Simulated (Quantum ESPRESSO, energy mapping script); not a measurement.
# FeH2O2 monolayer: J from the energies of magnetic orders, part 2 of 2

Aim: the exchange couplings of FeH2O2 monolayer from the energies of a few collinear orders, and the ordering temperature that they give.

PBE with U = 2.25 eV on Fe d, ortho-atomic projectors; plane waves, U on orthogonalised atomic orbitals unless named otherwise, collinear spin, no spin–orbit coupling.

So far. Step 3 (Run 1 (parallel; cell A, 10 atoms)): The run ends ferromagnetic.

## 4. Run 2 (compensated +−; cell A, 10 atoms)

Level of this step: PBE with U = 2.25 eV on Fe d, ortho-atomic projectors, GBRV potentials (Quantum ESPRESSO).

Reversing part of the moments probes the couplings between the two sets.

pw.in

```
&control
  calculation = 'scf'
  prefix = 'pw'
  outdir = './tmp/'
  pseudo_dir = './pseudo/'
  verbosity = 'low'
/
&system
  ibrav = 0
  nat = 10
  ntyp = 4
  ecutwfc = 45
  ecutrho = 360
  nbnd = 42
  occupations = 'smearing'
  smearing = 'fd'
  degauss = 0.00367493
  nspin = 2
  starting_magnetization(1) = 0.2500
  starting_magnetization(2) = -0.2500
/
&electrons
  conv_thr = 2.5e-08
  electron_maxstep = 120
  mixing_beta = 0.3
  mixing_mode = 'plain'
/
ATOMIC_SPECIES
  Fe1 55.8450 Fe.upf
  Fe2 55.8450 Fe.upf
  O 15.9990 O.upf
  H 1.0080 H.upf
CELL_PARAMETERS angstrom
  3.30172000 0.00000000 0.00000000
  -3.30172000 5.73917600 0.00000000
  0.00000000 0.00000000 18.95250500
ATOMIC_POSITIONS crystal
  Fe1 0.03115800 0.00000000 0.50000000
  Fe2 0.03115800 0.50000000 0.50000000
  O 0.36410550 0.32550050 0.44521200
  O 0.36410550 0.82550050 0.44521200
  O 0.71310450 0.17449950 0.55478800
  O 0.71310450 0.67449950 0.55478800
  H 0.79890100 0.17367750 0.60427400
  H 0.79890100 0.67367750 0.60427400
  H 0.45154600 0.32632250 0.39572600
  H 0.45154600 0.82632250 0.39572600
K_POINTS automatic
  12 6 1 0 0 0
HUBBARD {ortho-atomic}
U Fe1-3d 2.25
U Fe2-3d 2.25
```

Run with:

```sh
$ OMP_NUM_THREADS=1 mpirun -n 4 pw.x -nk 4 -in pw.in > pw.out
```

The program printed:

```text
Program PWSCF v.7.5 starts
[...]
unit-cell volume          =    2423.5557 (a.u.)^3
     number of atoms/cell      =           10
[...]
number of electrons       =        60.00
     number of Kohn-Sham states=           42
     kinetic-energy cutoff     =      45.0000  Ry
     charge density cutoff     =     360.0000  Ry
     scf convergence threshold =      2.5E-08
[...]
Exchange-correlation=  SLA  PW   PBX  PBC
[...]
Hubbard projectors: ortho-atomic
     Hubbard parameters of DFT+U (Dudarev formulation) in eV:
[...]
atomic species   magnetization
[...]
2 Sym. Ops. (no inversion) found
[...]
number of k points=    25  Fermi-Dirac smearing, width (Ry)=  0.0037
[...]
Number of occupied Hubbard levels =   10.0000
     Atomic wfc used for Hubbard projectors are orthogonalized
[...]
iteration #  1     ecut=    45.00 Ry     beta= 0.30
[...]
Number of occupied Hubbard levels =   12.0323
[...]
total energy              =    -634.31557040 Ry
     estimated scf accuracy    <       0.80607721 Ry
     total magnetization       =    -0.00 Bohr mag/cell
     absolute magnetization    =     7.94 Bohr mag/cell
     iteration #  2     ecut=    45.00 Ry     beta= 0.30
[...]
total energy              =    -634.44747413 Ry
     estimated scf accuracy    <       0.16837642 Ry
     total magnetization       =     0.03 Bohr mag/cell
     absolute magnetization    =     7.62 Bohr mag/cell
     iteration #  3     ecut=    45.00 Ry     beta= 0.30
[...]
total energy              =    -634.48026217 Ry
     estimated scf accuracy    <       0.13750198 Ry
     total magnetization       =    -0.10 Bohr mag/cell
     absolute magnetization    =     7.70 Bohr mag/cell
[...]
total energy              =    -634.53611298 Ry
     estimated scf accuracy    <       0.00001284 Ry
     total magnetization       =    -0.00 Bohr mag/cell
     absolute magnetization    =     7.75 Bohr mag/cell
     iteration # 79     ecut=    45.00 Ry     beta= 0.30
[...]
total energy              =    -634.53618626 Ry
     estimated scf accuracy    <       0.00001388 Ry
     total magnetization       =     0.00 Bohr mag/cell
     absolute magnetization    =     7.75 Bohr mag/cell
     iteration # 80     ecut=    45.00 Ry     beta= 0.30
```

Elapsed: 18 min, on 4 MPI ranks of Arm Neoverse V2, shared host; peak memory 2.3 GiB.

The run was stopped unfinished when the time set aside for it ran out, so what it printed is not taken as a result.

## 5. Parallel start in cell B (15 atoms)

The parallel order again, as the reference for this cell.

pw.in

```
&control
  calculation = 'scf'
  prefix = 'pw'
  outdir = './tmp/'
  pseudo_dir = './pseudo/'
  verbosity = 'low'
/
&system
  ibrav = 0
  nat = 15
  ntyp = 3
  ecutwfc = 45
  ecutrho = 360
  nbnd = 68
  occupations = 'smearing'
  smearing = 'fd'
  degauss = 0.00367493
  nspin = 2
  starting_magnetization(1) = 0.2500
/
&electrons
  conv_thr = 3.7e-08
  electron_maxstep = 120
  mixing_beta = 0.3
  mixing_mode = 'plain'
/
ATOMIC_SPECIES
  Fe 55.8450 Fe.upf
  O 15.9990 O.upf
  H 1.0080 H.upf
CELL_PARAMETERS angstrom
  3.30172000 0.00000000 0.00000000
  -4.95258000 8.60876400 0.00000000
  0.00000000 0.00000000 18.95250500
ATOMIC_POSITIONS crystal
  Fe 0.03115800 0.00000000 0.50000000
  Fe 0.03115800 0.33333333 0.50000000
  Fe 0.03115800 0.66666667 0.50000000
  O 0.36410550 0.21700033 0.44521200
  O 0.36410550 0.55033367 0.44521200
  O 0.36410550 0.88366700 0.44521200
  O 0.71310450 0.11633300 0.55478800
  O 0.71310450 0.44966633 0.55478800
  O 0.71310450 0.78299967 0.55478800
  H 0.79890100 0.11578500 0.60427400
  H 0.79890100 0.44911833 0.60427400
  H 0.79890100 0.78245167 0.60427400
  H 0.45154600 0.21754833 0.39572600
  H 0.45154600 0.55088167 0.39572600
  H 0.45154600 0.88421500 0.39572600
K_POINTS automatic
  12 4 1 0 0 0
HUBBARD {ortho-atomic}
U Fe-3d 2.25
```

The program printed:

```text
Program PWSCF v.7.5 starts
[...]
unit-cell volume          =    3635.3335 (a.u.)^3
     number of atoms/cell      =           15
[...]
number of electrons       =        90.00
     number of Kohn-Sham states=           68
     kinetic-energy cutoff     =      45.0000  Ry
     charge density cutoff     =     360.0000  Ry
     scf convergence threshold =      3.7E-08
[...]
Exchange-correlation=  SLA  PW   PBX  PBC
[...]
total energy              =    -951.69458477 Ry
     estimated scf accuracy    <       0.00000007 Ry
     total magnetization       =    12.12 Bohr mag/cell
     absolute magnetization    =    12.15 Bohr mag/cell
     iteration # 46     ecut=    45.00 Ry     beta= 0.30
[...]
total energy              =    -951.69458487 Ry
     estimated scf accuracy    <       0.00000019 Ry
     total magnetization       =    12.12 Bohr mag/cell
     absolute magnetization    =    12.15 Bohr mag/cell
     iteration # 47     ecut=    45.00 Ry     beta= 0.30
```

Run time: 18 min. Hardware: 4 MPI ranks; peak memory 3.4 GiB.

The run was stopped unfinished when the time set aside for it ran out, so what it printed is not taken as a result.

## 6. Parallel start in cell C (15 atoms)

A new cell needs its own zero of energy.

pw.in

```
&control
  calculation = 'scf'
  prefix = 'pw'
  outdir = './tmp/'
  pseudo_dir = './pseudo/'
  verbosity = 'low'
/
&system
  ibrav = 0
  nat = 15
  ntyp = 3
  ecutwfc = 45
  ecutrho = 360
  nbnd = 68
  occupations = 'smearing'
  smearing = 'fd'
  degauss = 0.00367493
  nspin = 2
  starting_magnetization(1) = 0.2500
/
&electrons
  conv_thr = 3.7e-08
  electron_maxstep = 120
  mixing_beta = 0.3
  mixing_mode = 'plain'
/
ATOMIC_SPECIES
  Fe 55.8450 Fe.upf
  O 15.9990 O.upf
  H 1.0080 H.upf
CELL_PARAMETERS angstrom
  0.00000000 5.73917600 0.00000000
  -4.95258000 8.60876400 0.00000000
  0.00000000 0.00000000 18.95250500
ATOMIC_POSITIONS crystal
  Fe 0.03115800 0.97922800 0.50000000
  Fe 0.03115800 0.31256133 0.50000000
  Fe 0.03115800 0.64589467 0.50000000
  O 0.36410550 0.97426333 0.44521200
  O 0.36410550 0.30759667 0.44521200
  O 0.36410550 0.64093000 0.44521200
  O 0.71310450 0.64093000 0.55478800
  O 0.71310450 0.97426333 0.55478800
  O 0.71310450 0.30759667 0.55478800
  H 0.79890100 0.58318433 0.60427400
  H 0.79890100 0.91651767 0.60427400
  H 0.79890100 0.24985100 0.60427400
  H 0.45154600 0.91651767 0.39572600
  H 0.45154600 0.24985100 0.39572600
  H 0.45154600 0.58318433 0.39572600
K_POINTS automatic
  12 8 1 0 0 0
HUBBARD {ortho-atomic}
U Fe-3d 2.25
```

The program printed:

```text
Program PWSCF v.7.5 starts
[...]
unit-cell volume          =    3635.3335 (a.u.)^3
     number of atoms/cell      =           15
[...]
number of electrons       =        90.00
     number of Kohn-Sham states=           68
     kinetic-energy cutoff     =      45.0000  Ry
     charge density cutoff     =     360.0000  Ry
     scf convergence threshold =      3.7E-08
[...]
Exchange-correlation=  SLA  PW   PBX  PBC
[...]
total energy              =    -951.68679936 Ry
     estimated scf accuracy    <       0.01772324 Ry
     total magnetization       =    12.10 Bohr mag/cell
     absolute magnetization    =    12.12 Bohr mag/cell
     iteration # 10     ecut=    45.00 Ry     beta= 0.30
[...]
total energy              =    -951.69335857 Ry
     estimated scf accuracy    <       0.00855798 Ry
     total magnetization       =    12.14 Bohr mag/cell
     absolute magnetization    =    12.17 Bohr mag/cell
     iteration # 11     ecut=    45.00 Ry     beta= 0.30
```

Wall time 10 min (4 MPI ranks); peak memory 4.8 GiB.

The run was stopped unfinished when the time set aside for it ran out, so what it printed is not taken as a result.

## 7. Mapping onto a Heisenberg model

Each energy difference is a sum of couplings weighted by the pairs that the order reverses. A few near shells are fitted to the differences by least squares. Energies are those extrapolated to zero occupation width, not the free energies F.

Energies from the parallel order of the same cell:

```tsv
order	atoms	energy (meV a magnetic atom)	moments (μB)	moments kept as typed
parallel in cell A	10	0.00	3.51	yes
```

No pair of orders in one cell converged with its signs kept, so no coupling can be fitted.

## 8. What came out

| Item | Value |
| --- | --- |
| couplings | not obtained |

In words: Too few runs finished in the time allowed to form a difference.

[Logs and program files are shortened in this print: banners, set-up blocks, solver, clock and traceback lines can be left out without a mark of their own.]

[Logs are printed without paths, hosts, clocks, repeated set-up lines and the standing remarks that a program may print on its own settings, such as how far it seeks lower states.]

[Hosts, paths, dates, database ids (printed as entryN), source tags and the programs' standing remarks are cut or masked in the printed files.]

[Where a cell is said to come from a database of computed structures, the database is the Materials Project.]
